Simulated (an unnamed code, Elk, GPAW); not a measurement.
AlClO sheet (Pmm2):

```
CELL_PARAMETERS angstrom
3.16391 0.00000 0.00000
0.00000 3.55578 0.00000
0.00000 0.00000 17.69830
ATOMIC_POSITIONS crystal
Cl 0.00000 0.50000 0.56037
Al 0.00000 0.00000 0.47631
O 0.50000 0.00000 0.43963
```

Question: How large are the leading components of χ(2) far below the gap, by density functional theory with PBE, without spin-orbit coupling?

Answer: By program:

```json
{"component": "xxz", "Elk, PBE, without local fields, mesh 18×16×1 (nm·pm/V)": "1.7", "GPAW, PBE, without local fields, mesh 16×14×1 (nm·pm/V)": "1.6", "unnamed code, PBE, with local fields (nm·pm/V)": "0.3"}
{"component": "yyz", "Elk, PBE, without local fields, mesh 18×16×1 (nm·pm/V)": "0.3", "GPAW, PBE, without local fields, mesh 16×14×1 (nm·pm/V)": "0.2", "unnamed code, PBE, with local fields (nm·pm/V)": "-"}
{"component": "zxx", "Elk, PBE, without local fields, mesh 18×16×1 (nm·pm/V)": "1.5", "GPAW, PBE, without local fields, mesh 16×14×1 (nm·pm/V)": "0.6", "unnamed code, PBE, with local fields (nm·pm/V)": "-"}
```

Sizes are given without sign; a dash marks a component that a run didn't give. The space group Pmm2 has no centre of inversion. Far below the gap xxz and zxx should agree (Kleinman symmetry); where they don't, the sum isn't converged. The columns differ in physics, since local fields as a rule lower χ(2), and sums over mesh points converge slowly, so differences of tens of per cent are common.

Cells made by substitution are models, which may or may not match a known phase.

Measured cost of this study's runs, whether or not they are used above (AlClO, 3 atoms), on shared hosts:

| program | run | level | k-mesh | cutoff | hardware | wall time |
| --- | --- | --- | --- | --- | --- | --- |
| unnamed code | cell relaxation | PBE | 6×7×1 | 420 eV | 4 threads of Arm Neoverse V1 | 20 s |
| unnamed code | cell relaxation | PBE | 6×7×1 | 420 eV | 1 thread of Arm Neoverse V1 | 80 s |
| unnamed code | cell relaxation | PBE | 7×8×1 | 420 eV | 4 threads of Intel Xeon 6975P-C (Granite Rapids) | 16 s |
| unnamed code | SCF and bands | PBE | 8×8×1 | 420 eV | 4 threads of Intel Xeon 6975P-C (Granite Rapids) | 4.6 s |
| unnamed code | dielectric response | PBE | 8×8×1 | 420 eV | 4 threads of Intel Xeon 6975P-C (Granite Rapids) | 58 s |

Each time is that of one step. Some steps read the files of earlier runs, which need not all be listed here.

[Logs are printed without paths, hosts, clocks, repeated set-up lines and the standing remarks that a program may print on its own settings, such as how far it seeks lower states.]
